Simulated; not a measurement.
Computed results, one entry a study.

```xyz
4
Lattice="3.744 0.000 0.000 0.000 3.744 0.000 0.000 0.000 2.276" Properties=species:S:1:pos:R:3 pbc="T T T" subject="Be (P4_2/mnm, 4 atoms in the cell): from the cell to its phonons" method="DFT PBEsol, scalar-relativistic, plane waves, norm-conserving pseudopotentials" program="unnamed code" settings_of_one_run="cutoff 1197.3 eV, 12×12×20 k-mesh, 2×2×2 q-mesh, Methfessel-Paxton occupations, smearing width 0.2 eV" cost="4 runs, 6.2 min in all on 4 threads of Arm Neoverse V1, shared host (the runs of this entry)" notes="This is not the structure that Be takes at ambient pressure and room temperature (hexagonal, No. 194); it is a model or a phase of other conditions. The program’s warnings: eigensolver not converged, phonon interpolation lacks quadrupole term and vibrations at or below zero. The q mesh is too sparse to interpolate, so only the solved wavevectors are given. With no gap, or one that is small against the smearing, the frequencies hang on the k mesh and the smearing, most of all near Kohn anomalies. A phonon run warned that its eigensolver left some bands unconverged in a pass. These are harmonic frequencies at zero temperature: anharmonic shifts, linewidths and thermal expansion are left out." space_group_after_relaxation_within_0p01_a="P4_2/mnm" volume_per_atom="7.98 Å³" electronic_character="no gap on this mesh" highest_optical_mode_at_the_zone_centre_no_lo_to_term="697 cm⁻¹" lowest_optical_zone_centre_mode="-184 cm⁻¹" lowest_mode_on_the_q_mesh_acoustic_modes_at_gamma_apart="-184 cm⁻¹" imaginary_modes_on_the_2x2x2_q_mesh="yes"
Be    1.113    1.113    0.000
Be    2.631    2.631    0.000
Be    0.759    2.985    1.138
Be    2.985    0.759    1.138
```

[Logs are printed without paths, hosts, clocks, repeated set-up lines and the standing remarks that a program may print on its own settings, such as how far it seeks lower states.]

[Hosts, paths, dates, database ids (printed as entryN), source tags and the programs' standing remarks are cut or masked in the printed files.]
